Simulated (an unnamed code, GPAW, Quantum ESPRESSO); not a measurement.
# Monolayer T-PbI2: surface electronic structure, part 2 of 8

How far below the vacuum do the levels of monolayer T-PbI2 lie, and where along the normal do they sit?

unnamed code, Quantum ESPRESSO 7.5 and GPAW 26.7.0; DFT, PBE, plane-wave PAW, default files, scalar-relativistic (the session's first sound run).

So far, ionisation potential, upper face (eV): step 3 (relaxing the atoms) 6.35.

**4. Layer-resolved bands, DOS and potential**

The main run: bands along the zone's path, the projected DOS and the planar potential.

Contents of input.yaml:

```yaml
crystal:
  lattice:
    - [4.5549999999, 0.0, 0.0]
    - [-2.2774999999, 3.9447457141, 0.0]
    - [0.0, 0.0, 18.69781]
  atoms:
    - { symbol: I, position: [0.3333333333, 0.6666666667, 0.6018025359] }
    - { symbol: Pb, position: [0.0, 0.0, 0.5] }
    - { symbol: I, position: [0.6666666667, 0.3333333333, 0.3981974641] }
kpoints:
  mp_grid: { grid: [6, 6, 1] }
scf:
  occupations: { method: fermi_dirac, width: 0.02 }
  n_extra_bands: 9
hamiltonian:
  xc: pbe
  pseudopotentials: { kind: paw }
output:
  forces: true
  write_potential: true
  volumetric_format: []
  efg: { contact_densities: true }
  dos:
    projected: true
    de: 0.05
    e_range: [-30, 12]
    method: { smearing: { sigma: 0.12, scheme: gaussian } }
  eigenstates:
    kpoints:
      - [0.33333333, 0.33333333, 0.0]
      - [0.31666667, 0.31666667, 0.0]
      - [0.3, 0.3, 0.0]
      - [0.28333333, 0.28333333, 0.0]
      - [0.26666667, 0.26666667, 0.0]
      - [0.25, 0.25, 0.0]
      # [... 40 more points ...]
      - [0.36666667, 0.26666667, 0.0]
      - [0.35, 0.3, 0.0]
    e_range: [-8.0, 6.0]
    unfold:
      supercell_matrix: [[1, 0, 0], [0, 1, 0], [0, 0, 1]]
      layers:
        axis: 3
        edges: [0.184269, 0.423648, 0.467911, 0.532089, 0.576352, 0.815731]
```

Launch:

```bash
> dft run input.yaml --threads 4 --pin off --max-ram 12288MiB --backend cpu --events-out ev --progress --plain --runs-dir out
```

Numbers of over 12 decimals in the logs are rounded to 6 here.

Log:

```text
[...]
Crystal: 3 atoms, lattice volume = 335.968 Å³
Basis set: ecut = 420 eV, 6621 PW (Γ), exchange–correlation on 64×64×250 points (8 copies of the dense FFT grid, shifted against one another)
Bands: 33, of which v1, the nominal top of the filled ones, is band 24 counted from 1 (23 counted from 0)
Symmetry: 12 space group operations
[...]
k-points: 7 of 36
[...]
SCF iter   1: F=—  HF=-26934.222508 eV  |F-HF|=—  |Δ(HF+E_count)|=         —  Δρ=5.44e-4  dr2=1.98e-3  ethr=1.77e-3  ⟨swp⟩=11.4  Hψ=1463  notcnv=0  defer=1
[...]
SCF iter   7: F=-26934.224326 eV  HF=-26934.224326 eV  |F-HF|=2.71e-8  |Δ(HF+E_count)|=   1.17e-7  Δρ=2.22e-6  dr2=2.90e-8  ethr=2.08e-10  ⟨swp⟩=17.4  Hψ=2035  notcnv=0
SCF 1 converged in 7 iterations: F = -26934.224326 eV  dr2 = 2.90e-8
[...]
SCF converged after 7 iterations
Free energy (F): -26934.224326 eV
[...]
Internal energy: -26934.224326 eV  (E = F + TS)
E sigma→0 (E₀):  -26934.224326 eV
Fermi energy:    -0.832004 eV
[...]
--- Forces (eV/Å), atoms counted from 1 ---
  atom   1  I     -0.00000000    -0.00000000     0.07516965
  atom   2  Pb    -0.00000000    -0.00000000     0.00000000
  atom   3  I      0.00000000     0.00000000    -0.07516965
  max |Σ_I F_I| component: 1.31e-30 eV/Å
[...]
atom   1  I  V_zz =    +2.475917   η = 0.0000   by run symmetry: allowed
            electrostatic potential = -8879.261880 V   contact ρ = 1603934.112459 e/Å³
  atom   2  Pb V_zz =    +0.537278   η = 0.0000   by run symmetry: allowed
            electrostatic potential = -17466.178829 V   contact ρ = 16532767.044506 e/Å³
  atom   3  I  V_zz =    +2.475917   η = 0.0000   by run symmetry: allowed
            electrostatic potential = -8879.261880 V   contact ρ = 1603934.112459 e/Å³
--- Band table (eV; the first three rows and the last of 7) ---
  k-point 0: bands = [... 20 lower, -2.8907, -2.6575, -2.6575, -2.4993, 0.4502, 1.3701, 1.3701, 3.5296, ... 5 higher]
  k-point 1: bands = [... 20 lower, -3.1844, -3.1002, -2.6479, -2.1548, 0.9285, 1.4685, 1.5895, 3.8976, ... 5 higher]
  k-point 2: bands = [... 20 lower, -3.5856, -3.0346, -2.7458, -2.5019, 1.0871, 1.8604, 2.0340, 3.8081, ... 5 higher]
  k-point 6: bands = [... 20 lower, -4.3192, -3.0794, -3.0794, -2.3291, 1.7250, 1.7250, 2.3966, 5.1217, ... 5 higher]
```

It took 6.2 s on 4 threads of Intel Xeon Platinum 8488C (Sapphire Rapids), shared host; peak memory 0.84 GiB.

This step gave:

```
free energy                                    : -26934.2243 eV
share of occupied states in no projected shell : 0.0028 of the occupied states in the window
ionisation potential, upper face               : 6.334 eV
ionisation potential, lower face               : 6.334 eV
gap on the path                                : 2.585 eV
```

A(k,E), total over k along the path and E. Zero: valence-band maximum.

Ten even steps from '0' (0.01 eV⁻¹) to '9' (6.29 eV⁻¹), each cell a mean:
```
000000000012221000001122200000
000000000000000000000000000000
222211000000000000011222222222
444444432211111234433333334444
000011234433333322222222221000
000000000122222110000000000000
000000000000000000000000000000
000000000000000000000000000000
000000000000000000000000000000
000000000000000000000000000000
222222222222122222210000001222
222222344558986433345555543222
333334434664346665432222223333
012222344100000122334444443110
654444200000000001221000012456
111000000000000000001222222211
000000000000000000000000000000
000000000000000000000000000000
000000000000000000000000000000
000000000000000000000000000000
000000000000000000000000000000
000000000000000000000000000000
```
Columns: k along the path (Å⁻¹) from 0 to 2.18; rows upwards: E (eV) from -6.38 to 5.79.

A(k,E), top over k along the path and E. Zero: valence-band maximum.

Ten even steps from '0' (0.00 eV⁻¹) to '9' (2.10 eV⁻¹), each cell a mean:
```
000000000012221000000111100000
000000000000000000000000000000
111110000000000000011111111111
222222211100000012211111122222
000000112211111111111111110000
000000000011111000000000000000
000000000000000000000000000000
000000000000000000000000000000
000000000000000000000000000000
000000000000000000000000000000
222222222222122222210000001222
222222344568986433345555543222
333334434564345665432222223333
011222233100000122233333332110
543333200000000001111000012345
000000000000000000001111111110
000000000000000000000000000000
000000000000000000000000000000
000000000000000000000000000000
000000000000000000000000000000
000000000000000000000000000000
000000000000000000000000000000
```
Columns: k along the path (Å⁻¹) from 0 to 2.18; rows upwards: E (eV) from -6.38 to 5.79.

A(k,E), middle over k along the path and E. Zero: valence-band maximum.

Ten even steps from '0' (0.00 eV⁻¹) to '9' (1.12 eV⁻¹), each cell a mean:
```
000000000000000000001222210000
000000000000000000000000000000
222111100000000000122333322222
999998755543333578876666678999
111123577789998643333332331111
000000000111112111000000000000
000000000000000000000000000000
000000000000000000000000000000
000000000000000000000000000000
000000000000000000000000000000
111111111111111111100000000111
000111111113432110112222211100
111111112332123332211111111111
001111232100000121122333332100
444443100000000001211000012344
110000000000000000001112211111
000000000000000000000000000000
000000000000000000000000000000
000000000000000000000000000000
000000000000000000000000000000
000000000000000000000000000000
000000000000000000000000000000
```
Columns: k along the path (Å⁻¹) from 0 to 2.18; rows upwards: E (eV) from -6.38 to 5.79.

Peaks of A(k,E) at the labelled points: for each region the eleven nearest the zero at most, each over 6 % of that point's highest, and the highest may be left out; weight and spread sum the levels within three half widths or 0.3 eV, so near peaks share levels. Peaks of the spectral function, the first 40 of 59 rows:

```tsv
point	weight on	E (eV)	A (1/eV)	weight near the peak	rms spread of levels (eV)
K	total	-2.38	6.917	3	0.105
K	total	-2.18	4.359	3	0.105
K	total	-0.92	6.443	2	0
K	total	-0.18	3.319	1	0
K	total	3.88	6.44	2	0
K	total	4.54	3.311	1	0
K	top	-2.38	1.808	0.84	0.109
K	top	-2.18	1.35	0.84	0.109
K	top	-0.92	2.129	0.661	0
K	top	-0.18	1.244	0.377	0
K	top	3.88	1.192	0.369	0
K	top	4.54	0.754	0.229	0
K	middle	-2.38	1.268	0.431	0.062
K	middle	-0.92	0.469	0.144	0
K	middle	-0.18	0.296	0.089	0
K	middle	3.88	2.543	0.797	0
K	middle	4.54	0.361	0.096	0
Γ	total	-1.12	3.811	1	0
Γ	total	-0.74	7.759	4	0.117
Γ	total	-0.5	8.345	5	0.152
Γ	total	2.6	3.284	1	0
Γ	total	3.52	6.43	2	0
Γ	total	5.68	3.545	1	0
Γ	top	-1.12	1.139	0.291	0
Γ	top	-0.74	2.616	1.41	0.116
Γ	top	-0.5	2.914	1.654	0.144
Γ	top	2.6	0.637	0.195	0
Γ	top	3.52	0.733	0.225	0
Γ	top	5.68	1.182	0.333	0
Γ	middle	-1.12	0.294	0.078	0
Γ	middle	-0.74	0.541	0.222	0.112
Γ	middle	-0.36	0.601	0.234	0.075
Γ	middle	2.6	0.409	0.117	0
Γ	middle	3.52	2.894	0.908	0
Γ	middle	5.68	0.189	0.054	0
M	total	-2.82	3.248	1	0
M	total	-1.76	4.094	2	0.09
M	total	-1.62	4.106	2	0.09
M	total	-0.9	4.02	2	0.127
M	total	-0.62	6.038	3	0.14
```

The DOS has structure finer than the step of the table below, so its rows give means over 1 eV, whole bins alone (the curve runs from -17.8 to 7.60 eV). Peaks (eV: height): total -15.9: 43.0, -11.1: 9.67, -0.9: 9.76, 3.7: 7.64; I 5p -2.6: 2.35, -1.7: 4.29, -0.9: 9.47, 3.7: 1.77; I 5s -11.1: 9.09; Pb 6s -7.1: 3.74, -0.2: 0.530; Pb 6p -2.6: 1.10, -2.0: 1.28, 3.2: 1.72, 3.7: 5.33.

The DOS by E, zero at the valence-band maximum; means over each step; values in states/eV/cell:

```tsv
E (eV)	total	I 5p	I 5s	Pb 6s	Pb 6p	Pb 5d
-17	0	0	0	0	0	0
-16	10.00	0.0133	0.0162	8.5e-5	0.00115	9.97
-15	5.7e-5	0	0	0	0	5.7e-5
-14	0	0	0	0	0	0
-13	0	0	0	0	0	0
-12	0.540	0.00588	0.458	0.0547	0.0213	1.6e-4
-11	3.46	0.00774	3.19	0.0508	0.189	0.0169
-10	0	0	0	0	0	0
-9	0	0	0	0	0	0
-8	1.2e-4	1.7e-5	0	1.0e-4	0	0
-7	1.99	0.265	0.126	1.59	0.00141	2.9e-4
-6	0.0139	0.00193	0.00201	0.00994	7.9e-6	0
-5	0	0	0	0	0	0
-4	0	0	0	0	0	0
-3	0.881	0.585	0.0103	5.9e-4	0.279	2.7e-4
-2	3.59	2.68	0.0366	0.0140	0.836	0.00171
-1	5.37	5.03	0.0112	0.0347	0.258	0.00996
0	2.15	1.89	9.2e-4	0.239	0.0104	0.00142
1	0	0	0	0	0	0
2	0.00824	4.4e-4	7.6e-4	0	0.00673	0
3	1.08	0.182	0.0535	8.3e-5	0.796	0
4	4.82	1.20	0.0803	3.4e-4	3.22	1.2e-4
5	0.0950	0.0258	5.6e-5	0	0.0577	0
6	2.30	0.00742	3.0e-4	2.1e-4	0.0102	0
7	3.41	0.0116	7.6e-4	6.7e-4	0.0378	0
```

Simulated valence spectra by photon energy, shown to 13 eV, since a deeper line would dwarf them at some energies; the 100 % can be that line's tail at the edge; this run's widths, added to any smearing of the DOS itself: Gaussian 0.2 eV, Lorentzian 0.1 eV. The intensity by binding energy, zero at the valence-band maximum; values in % of the maximum within 13 eV:

```tsv
binding energy (eV)	21.2 eV	40.8 eV	600 eV	1486.7 eV	5950 eV
-1	0.716	0.826	0.671	0.701	0.506
0	30.5	29.5	28.3	29.2	21.6
1	89.8	89.7	79.0	81.1	56.7
2	47.2	47.4	39.8	41.7	31.2
3	4.36	4.60	3.67	3.88	2.97
4	0.413	0.661	0.433	0.471	0.356
5	0.215	0.509	0.304	0.342	0.278
6	0.247	0.598	0.512	0.582	0.572
7	10.8	9.99	23.8	26.8	31.2
8	0.172	0.737	0.499	0.579	0.555
9	0.0673	0.847	0.422	0.490	0.413
10	0.0431	1.24	0.914	0.999	0.890
11	-	24.7	70.8	70.9	70.7
12	-	3.20	3.90	4.09	3.90
```

Maxima picked by a test of local sharpness, so broad peaks and shoulders can be missing; peaks within 0.45 eV of a curve's cut are left out. Valence peaks, by row:

```tsv
photon energy (eV)	binding energy (eV)	height (% of the maximum within 13 eV)	main shell	its share (%)
21.2	7.077	11.14	I 5p	51.98
21.2	2.527	30.81	I 5p	82.43
21.2	1.727	52.57	I 5p	88.89
21.2	0.8772	100	I 5p	98.72
40.8	15.93	5219	Pb 5d	99.99
40.8	11.13	33.35	I 5s	62.56
40.8	7.027	10.23	I 5p	54.15
40.8	2.527	31.33	I 5p	77.77
40.8	1.727	52.44	I 5p	85.49
40.8	0.8772	100	I 5p	94.7
600	15.93	956.1	Pb 5d	99.89
600	11.13	100	I 5s	96.58
600	7.027	24.27	Pb 6s	68.59
600	2.527	25.65	I 5p	86.84
600	1.727	44.84	I 5p	91.41
600	0.8772	88.32	I 5p	98.04
1487	15.93	1383	Pb 5d	99.92
1487	11.13	100	I 5s	95.34
1487	7.027	27.42	Pb 6s	71.78
1487	2.527	27.01	I 5p	84.07
1487	1.727	46.65	I 5p	89.57
1487	0.8772	90.56	I 5p	97.47
5950	15.93	809.8	Pb 5d	99.88
5950	11.13	100	I 5s	95.97
5950	7.027	31.92	Pb 6s	80.92
5950	2.527	20.68	I 5p	75.63
5950	1.727	34.46	I 5p	83.52
5950	0.8772	62.96	I 5p	96.57
```

From the valence-band maximum. The planar mean, electrostatic potential by z:

```tsv
z (Å)	planar mean, electrostatic potential (eV)
0	6.33
1	6.33
2	6.33
3	6.33
4	6.33
5	6.30
6	5.71
7	0.921
8	-0.287
9	-3.97
10	-2.13
11	0.361
12	2.09
13	6.08
14	6.32
15	6.33
16	6.33
17	6.33
18	6.33
```

The broadened DOS, unweighted empty DOS by E, zero at the valence-band maximum; read off at these points:

```tsv
E (eV)	broadened DOS, unweighted empty DOS (states/eV/cell)
1.750	1.0e-4
2.000	0.00350
2.250	0.0304
2.500	0.117
2.750	0.363
3.000	1.12
3.250	2.18
3.500	3.90
3.750	5.42
3.848	5.51
4.000	5.15
4.250	3.70
4.500	1.63
4.750	0.361
5.000	0.0515
5.250	0.0702
5.500	0.415
5.750	1.28
6.000	2.60
6.250	3.28
6.500	3.06
6.750	3.06
```

Recipe: projected DOS times atomic cross section and asymmetry factor (linear light, 54.7° from the polarisation), occupied states only, Fermi edge at 300 K, a Lorentzian width of 0.1 eV growing by 0 eV per eV of binding energy, and a resolution of 0.2 eV. Each atom is damped by exp[−depth/(λ cos θ)], θ = 60° from the normal, λ from the universal curve. Curves are cut 10 eV under the photon energy, above any shell that the free atom's threshold puts out of reach, or at the lower edge of the window: 10.1 eV at 21.2 eV, 17.8 eV at 40.8 eV, 17.8 eV at 600 eV, 17.8 eV at 1486.7 eV and 17.8 eV at 5950 eV. Matrix elements of the solid and inelastic losses aren't modelled, nor non-dipole terms, which matter above 3 keV.

How the area divides among the shells (%):

```tsv
shell	21.2 eV	40.8 eV	600 eV	1486.7 eV	5950 eV
I 5s	0.0	0.6	10.0	7.5	11.6
I 5p	91.6	5.8	20.7	16.1	17.0
Pb 6s	2.5	0.1	2.1	1.9	3.9
Pb 6p	5.9	0.5	0.9	0.9	1.7
Pb 5d	0.0	93.0	66.3	73.5	65.8
```

Cross sections used, in Mb an electron:

```tsv
shell	21.2 eV	40.8 eV	600 eV	1486.7 eV	5950 eV
I 5s	-	0.050	0.0044	9.6e-4	7.1e-5
I 5p	1.9	0.19	0.0033	7.5e-4	3.8e-5
Pb 6s	0.31	0.029	0.0019	4.9e-4	4.6e-5
Pb 6p	0.99	0.16	9.7e-4	2.8e-4	2.4e-5
Pb 5d	-	4.5	0.012	0.0037	1.5e-4
```

Regions along c: top from 10.8 to 15.3 Å, middle from 8.7 to 9.9 Å.

States with weight above 0.08 nearest the zero at K of the zone, within the window kept, -6.7 to 5.8 eV (levels that the program groups as degenerate share a row):

```tsv
E (eV)	weight, total	weight, top	weight, middle
-2.39	2.00	0.51	0.40
-2.16	1.00	0.33	0.04
-0.93	2.00	0.66	0.14
-0.17	1.00	0.38	0.09
3.88	2.00	0.37	0.80
4.55	1.00	0.23	0.10
```

States with weight above 0.08 nearest the zero at Γ of the zone, within the window kept, -6.7 to 5.8 eV (levels that the program groups as degenerate share a row):

```tsv
E (eV)	weight, total	weight, top	weight, middle
-6.61	1.00	0.13	0.44
-1.11	1.00	0.29	0.08
-0.74	2.00	0.67	0.14
-0.50	2.00	0.74	0.08
-0.34	1.00	0.24	0.15
2.60	1.00	0.20	0.12
3.52	2.00	0.23	0.91
5.68	1.00	0.33	0.05
```

States with weight above 0.08 nearest the zero at M of the zone, within the window kept, -6.7 to 5.8 eV (levels that the program groups as degenerate share a row):

```tsv
E (eV)	weight, total	weight, top	weight, middle
-2.81	1.00	0.27	0.15
-1.77	1.00	0.28	0.15
-1.60	1.00	0.29	0.13
-0.90	1.00	0.34	0.07
-0.65	1.00	0.39	0.02
-0.58	1.00	0.30	0.13
3.29	1.00	0.19	0.21
4.08	1.00	0.17	0.46
4.19	1.00	0.24	0.22
5.70	1.00	0.26	0.21
```

The largest force component on a free atom is 0.075 eV/Å. The relaxation held a dispersion term that this run leaves out, so the two needn't agree; the term doesn't enter the levels.

**5. With spin–orbit coupling**

This step: DFT, PBE, plane-wave PAW, default files, with spin-orbit coupling (unnamed code).

Spin–orbit coupling splits and shifts levels of heavy atoms, so the bands are solved again with spinors.

Contents of input.yaml:

```yaml
crystal:
  lattice:
    - [4.5549999999, 0.0, 0.0]
    - [-2.2774999999, 3.9447457141, 0.0]
    - [0.0, 0.0, 18.69781]
  atoms:
    - { symbol: I, position: [0.3333333333, 0.6666666667, 0.6018025359] }
    - { symbol: Pb, position: [0.0, 0.0, 0.5] }
    - { symbol: I, position: [0.6666666667, 0.3333333333, 0.3981974641] }
kpoints:
  mp_grid: { grid: [6, 6, 1] }
  band_path:
    path:
      - [0.3333333333333, 0.3333333333333, 0.0]
      - [0.0, 0.0, 0.0]
      - [0.5, 0.0, 0.0]
      - [0.3333333333333, 0.3333333333333, 0.0]
    npoints: 20
scf:
  occupations: { method: fermi_dirac, width: 0.02 }
  n_extra_bands: 18
hamiltonian:
  xc: pbe
  pseudopotentials: { kind: paw_fr }
output:
  forces: true
  write_potential: true
  volumetric_format: []
  fatbands: true
magnetization:
  noncollinear: true
  spin_orbit: true
```

Log:

```text
[...]
non-collinear run that drives no moment, with spin-orbit: no starting moment large enough to seed its density (crystal.atoms[].spin), no starting occupations that ask for one, no magnetisation constraint and no magnetic field, so the semilocal B_xc is pinned to zero
Crystal: 3 atoms, lattice volume = 335.968 Å³
Basis set: ecut = 420 eV, 6621 PW (Γ), exchange–correlation on 64×64×250 points (8 copies of the dense FFT grid, shifted against one another)
Bands: 66, of which v1, the nominal top of the filled ones, is band 48 counted from 1 (47 counted from 0)
Symmetry: 12 space group operations + 12 with time reversal
[...]
k-points: 7 of 36
Projection manifold: j_resolved (fully-relativistic pseudo-atomic orbitals)
[...]
SCF iter   1: F=—  HF=-26978.964161 eV  |F-HF|=—  |Δ(HF+E_count)|=         —  Δρ=8.57e-3  dr2=7.02e-1  dr2_m=0.00e0 (ungated)  ethr=1.45e-3  |M|=0.00e0 ∫|m|=0.00e0 μB  |m|>n=0.0e0 m-floor=0.0e0 τ_xc=0.0e0  β_m=0.30  ⟨swp⟩=4.1  Hψ=1752  notcnv=0
[...]
spin=Noncollinear: Resta preconditioning applied to the charge; magnetization (m_x, m_y, m_z) channels mix plain (no charge-response kernel on spin).
SCF iter   2: F=—  HF=-26978.811761 eV  |F-HF|=—  |Δ(HF+E_count)|=   1.52e-1  Δρ=4.91e-3  dr2=1.35e-1  dr2_m=0.00e0 (ungated)  ethr=1.45e-3  |M|=0.00e0 ∫|m|=0.00e0 μB  |m|>n=0.0e0 m-floor=0.0e0 τ_xc=0.0e0  β_m=0.41  ⟨swp⟩=3.3  Hψ=365  notcnv=0
[...]
SCF iter   7: F=-26978.798713 eV  HF=-26978.798713 eV  |F-HF|=7.07e-8  |Δ(HF+E_count)|=   1.02e-6  Δρ=4.31e-6  dr2=5.65e-8  dr2_m=0.00e0 (ungated)  ethr=2.08e-10  |M|=0.00e0 ∫|m|=0.00e0 μB  |m|>n=0.0e0 m-floor=0.0e0 τ_xc=0.0e0  ⟨swp⟩=22.1  Hψ=2253  notcnv=0
SCF 1 converged in 7 iterations: F = -26978.798713 eV  dr2 = 5.65e-8
[...]
SCF converged after 7 iterations
Magnetization: |M| = 0.0000 μB,  M = (+0.0000, +0.0000, +0.0000) μB
Absolute magnetization: 0.0000 μB (∫|m|)
  site 0: m = (+0.0000, +0.0000, +0.0000) μB, |m| = 0.0000 μB  (R = 1.34 Å)
  site 1: m = (+0.0000, +0.0000, +0.0000) μB, |m| = 0.0000 μB  (R = 1.34 Å)
  site 2: m = (+0.0000, +0.0000, +0.0000) μB, |m| = 0.0000 μB  (R = 1.34 Å)
Free energy (F): -26978.798713 eV
[...]
Internal energy: -26978.798713 eV  (E = F + TS)
E sigma→0 (E₀):  -26978.798713 eV
Fermi energy:    -1.084204 eV
[...]
--- Forces (eV/Å), atoms counted from 1 ---
  atom   1  I     -0.00000000    -0.00000000     0.09695645
  atom   2  Pb     0.00000000     0.00000000     0.00000000
  atom   3  I      0.00000000     0.00000000    -0.09695645
  max |Σ_I F_I| component: 2.78e-17 eV/Å
--- Band table (eV; the first three rows and the last of 7) ---
  k-point 0: bands = [... 44 lower, -2.3257, -2.3257, -2.2432, -2.2432, -0.1964, -0.1964, 1.2677, 1.2677, ... 14 higher]
  k-point 1: bands = [... 44 lower, -2.5496, -2.5496, -2.0083, -2.0083, 0.2761, 0.2761, 1.6069, 1.6069, ... 14 higher]
  k-point 2: bands = [... 44 lower, -2.5936, -2.5936, -2.3025, -2.3025, 0.6488, 0.6488, 1.8750, 1.8750, ... 14 higher]
  k-point 6: bands = [... 44 lower, -3.0012, -3.0012, -2.2286, -2.2286, 1.1176, 1.1176, 2.0434, 2.0434, ... 14 higher]
```

Wall time 66 s (4 threads); peak memory 2.2 GiB; 4.4 min of CPU time.

Numbers from this step:

```
free energy                                                         : -26978.7987 eV
Fermi energy                                                        : -1.084 eV
gap on the k-mesh                                                   : 1.812 eV
gap on the path                                                     : 1.808 eV
least direct gap on the path                                        : 2.042 eV
valence top on path                                                 : 0.0038 eV
ionisation potential, upper face                                    : 6.188 eV
upper vacuum level less the lowest empty level (Kohn–Sham affinity) : 4.376 eV
ionisation potential, lower face                                    : 6.188 eV
```

The electronic bands at the labelled points (eV, zero at the valence-band maximum; v1 is the highest filled band, c1 the lowest empty one):

```tsv
point	v4	v3	v2	v1	c1	c2
K	-0.99	-0.99	-0.22	-0.22	3.13	3.13
halfway	-0.71	-0.71	-0.07	-0.07	2.71	2.71
Γ	-0.32	-0.32	-0.23	-0.23	1.81	1.81
halfway	-0.56	-0.56	-0.11	-0.11	2.51	2.51
M	-0.64	-0.64	-0.45	-0.45	2.73	2.73
halfway	-0.80	-0.80	-0.30	-0.30	3.00	3.00
K	-0.99	-0.99	-0.22	-0.22	3.13	3.13
```

Side by side:

```tsv
quantity	this run	base run	difference
ionisation potential, upper face (eV)	6.1881	6.3342	-0.146
upper vacuum level less the lowest empty level (Kohn–Sham affinity) (eV)	4.3762	3.7492	0.627
gap on the path (eV)	1.808	2.5850	-0.777
gap on the k-mesh (eV)	1.8119	2.6050	-0.793
```

One result that differs is the gap on the k-mesh, 1.81 eV against 2.60 eV.

[end of part 2 of 8]

[Logs are printed without paths, hosts, clocks, repeated set-up lines and the standing remarks that a program may print on its own settings, such as how far it seeks lower states.]

[Hosts, paths, dates, database ids (printed as entryN), source tags and the programs' standing remarks are cut or masked in the printed files.]

[Maps of the electrostatic potential energy from the unnamed code leave out the sawtooth potential of an applied field or a dipole correction, so their vacuum need not be flat; work functions include it.]
